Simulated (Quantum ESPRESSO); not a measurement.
# Magnetic state of GdCu from several starts

Does GdCu prefer parallel or opposed moments, or none?

Calculated with Quantum ESPRESSO 7.5; PBE with U = 7.5 eV on Gd f (atomic projectors); plane waves with SSSP 1.3 efficiency PBE potentials, no spin-orbit coupling.

### 1. Starting point

Symmetry: Pm-3m, No. 221, cubic system. The conventional cell has a = 3.502 Å, b = 3.502 Å, c = 3.502 Å, α = 90.00°, β = 90.00°, γ = 90.00°. Gd has 8 Cu at 3.03 Å nearest. Nearest to Cu lie 8 Gd at 3.03 Å. Farther neighbours are not listed.

As a file:

```cif
data_structure
_symmetry_space_group_name_H-M 'P 1'
_symmetry_Int_Tables_number 1
_cell_length_a 3.5020
_cell_length_b 3.5020
_cell_length_c 3.5020
_cell_angle_alpha 90.000
_cell_angle_beta 90.000
_cell_angle_gamma 90.000
_cell_volume 42.95
loop_
_atom_site_label
_atom_site_type_symbol
_atom_site_fract_x
_atom_site_fract_y
_atom_site_fract_z
_atom_site_occupancy
Gd1 Gd 0.50000 0.50000 0.50000 1
Cu2 Cu 0.00000 0.00000 0.00000 1
```

The cell comes from the Crystallography Open Database.

### 2. Start 1: ferro +

The signs are those of the starting moments on the seeded atoms, the atoms that are given a moment.

pw.in reads:

```
&CONTROL
  calculation = 'scf'
  prefix = 'pwscf'
  outdir = './tmp'
  pseudo_dir = './pseudo'
  disk_io = 'nowf'
/
&SYSTEM
  ibrav = 0
  celldm(1) = 8
  nat = 2
  ntyp = 2
  ecutwfc = 55
  ecutrho = 440
  nbnd = 25
  occupations = 'smearing'
  smearing = 'fd'
  degauss = 0.00999582
  nspin = 2
  starting_magnetization(1) = 0.3889
  starting_magnetization(2) = 0
/
&ELECTRONS
  conv_thr = 4d-09
  electron_maxstep = 150
  mixing_beta = 0.3
/
ATOMIC_SPECIES
Gd    157.2500 Gd.paw.z_18.atompaw.wentzcovitch.v1.2.upf
Cu     63.5460 Cu.paw.z_11.ld1.psl.v1.0.0-low.upf
CELL_PARAMETERS alat
   0.8272276110549    0.0000000000000    0.0000000000000
   0.0000000000000    0.8272276110549    0.0000000000000
   0.0000000000000    0.0000000000000    0.8272276110549
ATOMIC_POSITIONS crystal
Gd      0.5000000000    0.5000000000    0.5000000000
Cu      0.0000000000    0.0000000000    0.0000000000
K_POINTS automatic
8 8 8 0 0 0
HUBBARD {atomic}
U Gd-4f 7.5000
```

Launch:

```console
> OMP_NUM_THREADS=1 mpirun -n 4 pw.x -nk 4 -in pw.in > pw.out
```

Output:

```text
Program PWSCF v.7.5 starts

     file Gd.paw.z_18.atompaw.wentzcovitch.v1.2.upf: wavefunction(s)  6S 0P 5D 0D 4F 0F renormalized
     file Cu.paw.z_11.ld1.psl.v1.0.0-low.upf: wavefunction(s)  4S 3D renormalized
     Message from routine setup:
     using ibrav=0 with symmetry is DISCOURAGED, use correct ibrav instead

     K-points division:     npool     =       4
     Subspace diagonalization in iterative solution of the eigenvalue problem:

     G-vector sticks info
     --------------------
     sticks:   dense  smooth     PW     G-vecs:    dense   smooth      PW
     Sum        1541     769    241                45145    15967    2777

     Using Slab Decomposition

     bravais-lattice index     =            0
     lattice parameter (alat)  =       8.0000  a.u.
     unit-cell volume          =     289.8311 (a.u.)^3
     number of atoms/cell      =            2
     number of atomic types    =            2
     number of electrons       =        29.00
     number of Kohn-Sham states=           25
     kinetic-energy cutoff     =      55.0000  Ry
     charge density cutoff     =     440.0000  Ry
     scf convergence threshold =      4.0E-09
     mixing beta               =       0.3000
     number of iterations used =            8  plain     mixing
     Exchange-correlation= SLA  PW   PBX  PBC
                           (   1   4   3   4   0   0   0)
     Hubbard projectors: atomic
     Hubbard parameters of DFT+U (Dudarev formulation) in eV:
     U(Gd-4f) =  7.5000

     Internal variables: lda_plus_u =T, lda_plus_u_kind = 0

     Internal variables: orbital_resolved =F, hub_pot_fix =F, apply_U = F

     celldm(1)=   8.000000  celldm(2)=   0.000000  celldm(3)=   0.000000
     celldm(4)=   0.000000  celldm(5)=   0.000000  celldm(6)=   0.000000

     crystal axes: (cart. coord. in units of alat)
               a(1) = (   0.827228   0.000000   0.000000 )
               a(2) = (   0.000000   0.827228   0.000000 )
               a(3) = (   0.000000   0.000000   0.827228 )

     reciprocal axes: (cart. coord. in units 2 pi/alat)
               b(1) = (  1.208857  0.000000  0.000000 )
               b(2) = (  0.000000  1.208857  0.000000 )
               b(3) = (  0.000000  0.000000  1.208857 )

     PseudoPot. # 1 for Gd read from file:
     Gd.paw.z_18.atompaw.wentzcovitch.v1.2.upf
     Pseudo is Projector augmented-wave + core cor, Zval = 18.0
     Generated using ATOMPAW code
     Shape of augmentation charge: BESSEL
     Using radial grid of 1110 points,  8 beta functions with:
                l(1) =   0
                l(2) =   0
                l(3) =   1
                l(4) =   1
                l(5) =   2
                l(6) =   2
                l(7) =   3
                l(8) =   3
     Q(r) pseudized with 0 coefficients

     PseudoPot. # 2 for Cu read from file:
     Cu.paw.z_11.ld1.psl.v1.0.0-low.upf
     Pseudo is Projector augmented-wave + core cor, Zval = 11.0
     Generated using &quot;atomic&quot; code by A. Dal Corso  v.6.3MaX
     Shape of augmentation charge: PSQ
     Using radial grid of 1199 points,  6 beta functions with:
                l(1) =   0
                l(2) =   0
                l(3) =   1
                l(4) =   1
                l(5) =   2
                l(6) =   2
     Q(r) pseudized with 0 coefficients

     atomic species   valence    mass     pseudopotential
     Gd               18.00   157.25000     Gd( 1.00)
     Cu               11.00    63.54600     Cu( 1.00)

     Starting magnetic structure
     atomic species   magnetization
     Gd              0.389
     Cu              0.000

     48 Sym. Ops., with inversion, found

   Cartesian axes

     site n.     atom                  positions (alat units)
         1        Gd     tau(   1) = (   0.4136138   0.4136138   0.4136138  )
         2        Cu     tau(   2) = (   0.0000000   0.0000000   0.0000000  )

     number of k points=    35  Fermi-Dirac smearing, width (Ry)=  0.0100
                       cart. coord. in units 2pi/alat
        k(    1) = (   0.0000000   0.0000000   0.0000000), wk =   0.0019531
        k(    2) = (   0.0000000   0.0000000   0.1511071), wk =   0.0117188
        k(    3) = (   0.0000000   0.0000000   0.3022143), wk =   0.0117188
        k(    4) = (   0.0000000   0.0000000   0.4533214), wk =   0.0117188
        k(    5) = (   0.0000000   0.0000000  -0.6044286), wk =   0.0058594
        [... 30 further k-points ...]

     Dense  grid:    45145 G-vectors     FFT dimensions: (  45,  45,  45)

     Smooth grid:    15967 G-vectors     FFT dimensions: (  32,  32,  32)

     Generating pointlists ...
     new r_m :   0.2955 (alat units)  2.3641 (a.u.) for type    1
     new r_m :   0.2955 (alat units)  2.3641 (a.u.) for type    2

     Initial potential from superposition of free atoms

     starting charge      28.9946, renormalised to      29.0000

     STARTING HUBBARD OCCUPATIONS:

     =================== HUBBARD OCCUPATIONS ===================
     ------------------------ ATOM    1 ------------------------
     Tr[ns(  1)] (up, down, total) =   7.00000  0.00000  7.00000
     Atomic magnetic moment for atom   1 =   7.00000
     [... lines left out ...]
     Number of occupied Hubbard levels =    7.0000

     Atomic wfc used for Hubbard projectors are NOT orthogonalized

     Starting wfcs are   41 randomized atomic wfcs
     Checking if some PAW data can be deallocated...

     Self-consistent Calculation

     iteration #  1     ecut=    55.00 Ry     beta= 0.30
     Davidson diagonalization with overlap
     ethr =  1.00E-02,  avg # of iterations =  3.4

     =================== HUBBARD OCCUPATIONS ===================
     ------------------------ ATOM    1 ------------------------
     Tr[ns(  1)] (up, down, total) =   7.00132  0.01702  7.01834
     Atomic magnetic moment for atom   1 =   6.98430
     [... lines left out ...]
     Number of occupied Hubbard levels =    7.0183

     total energy              =    -896.96914082 Ry
     estimated scf accuracy    <       0.30820645 Ry

     total magnetization       =     7.96 Bohr mag/cell
     absolute magnetization    =     8.03 Bohr mag/cell

     iteration #  2     ecut=    55.00 Ry     beta= 0.30
     Davidson diagonalization with overlap
     ethr =  1.06E-03,  avg # of iterations =  1.8

     total energy              =    -897.03430224 Ry
     estimated scf accuracy    <       0.16950346 Ry

     total magnetization       =     7.88 Bohr mag/cell
     absolute magnetization    =     7.91 Bohr mag/cell

     iteration #  3     ecut=    55.00 Ry     beta= 0.30
     Davidson diagonalization with overlap
     ethr =  5.84E-04,  avg # of iterations =  1.5

     total energy              =    -897.11158358 Ry
     estimated scf accuracy    <       0.08651450 Ry

     total magnetization       =     7.84 Bohr mag/cell
     absolute magnetization    =     7.89 Bohr mag/cell

     [... further iterations left out ...]

     iteration #  9     ecut=    55.00 Ry     beta= 0.30
     Davidson diagonalization with overlap
     ethr =  1.74E-08,  avg # of iterations =  2.2

     total energy              =    -897.11871964 Ry
     estimated scf accuracy    <       0.00000009 Ry

     total magnetization       =     7.43 Bohr mag/cell
     absolute magnetization    =     7.45 Bohr mag/cell

     iteration # 10     ecut=    55.00 Ry     beta= 0.30
     Davidson diagonalization with overlap
     ethr =  3.01E-10,  avg # of iterations =  3.9

     total energy              =    -897.11871978 Ry
     estimated scf accuracy    <       0.00000001 Ry

     total magnetization       =     7.43 Bohr mag/cell
     absolute magnetization    =     7.45 Bohr mag/cell

     iteration # 11     ecut=    55.00 Ry     beta= 0.30
     Davidson diagonalization with overlap
     ethr =  3.47E-11,  avg # of iterations =  3.5

     total energy              =    -897.11871983 Ry
     estimated scf accuracy    <       0.00000003 Ry

     total magnetization       =     7.42 Bohr mag/cell
     absolute magnetization    =     7.44 Bohr mag/cell

     iteration # 12     ecut=    55.00 Ry     beta= 0.30
     Davidson diagonalization with overlap
     ethr =  3.47E-11,  avg # of iterations =  2.2

     Magnetic moment per site  (integrated on atomic sphere of radius R)
     atom   1 (R=0.296)  charge= 15.6215  magn=  7.1755
     atom   2 (R=0.296)  charge= 10.5861  magn=  0.0168

     End of self-consistent calculation

     =================== HUBBARD OCCUPATIONS ===================
     ------------------------ ATOM    1 ------------------------
     Tr[ns(  1)] (up, down, total) =   7.00312  0.01541  7.01853
     Atomic magnetic moment for atom   1 =   6.98771
     [... lines left out ...]
     Number of occupied Hubbard levels =    7.0185

     [... lines left out ...]
     the Fermi energy is    13.0486 ev

!    total energy              =    -897.11871984 Ry
     total all-electron energy =     -3993.998486 Ry
     estimated scf accuracy    <          1.1E-09 Ry
     smearing contrib. (-TS)   =      -0.00760843 Ry
     internal energy E=F+TS    =    -897.11111142 Ry

     The total energy is F=E-TS. E is the sum of the following terms:
     one-electron contribution =    -126.98930795 Ry
     hartree contribution      =      92.29868899 Ry
     xc contribution           =     -68.19335606 Ry
     ewald contribution        =    -238.77406916 Ry
     Hubbard energy            =       0.00337772 Ry
     one-center paw contrib.   =    -555.45644495 Ry

     total magnetization       =     7.42 Bohr mag/cell
     absolute magnetization    =     7.45 Bohr mag/cell

     convergence has been achieved in  12 iterations

=------------------------------------------------------------------------------=
   JOB DONE.
=------------------------------------------------------------------------------=
```

The job ended after 24 s (4 MPI ranks of Intel Xeon Platinum 8488C (Sapphire Rapids), shared host; peak memory 0.95 GiB).

Spin moment in the atom's sphere by atom:

```
atom  spin moment in the atom's sphere (μB)
 Gd1                                   7.18
 Cu2                                   0.02
```

This step gave:

| Item | Value |
| --- | --- |
| smearing term TS | 0.1035 eV |
| magnetization | 7.425 μB |
| absolute magnetization | 7.445 μB |
| final state | ferromagnetic |

(Continued in part 2 of 3.)

[Logs and program files are shortened in this print: banners, set-up blocks, solver, clock and traceback lines can be left out without a mark of their own.]

[Logs are printed without paths, hosts, clocks, repeated set-up lines and the standing remarks that a program may print on its own settings, such as how far it seeks lower states.]

[Hosts, paths, dates, database ids (printed as entryN), source tags and the programs' standing remarks are cut or masked in the printed files.]

[Where a cell is said to come from a database of computed structures, the database is the Materials Project.]
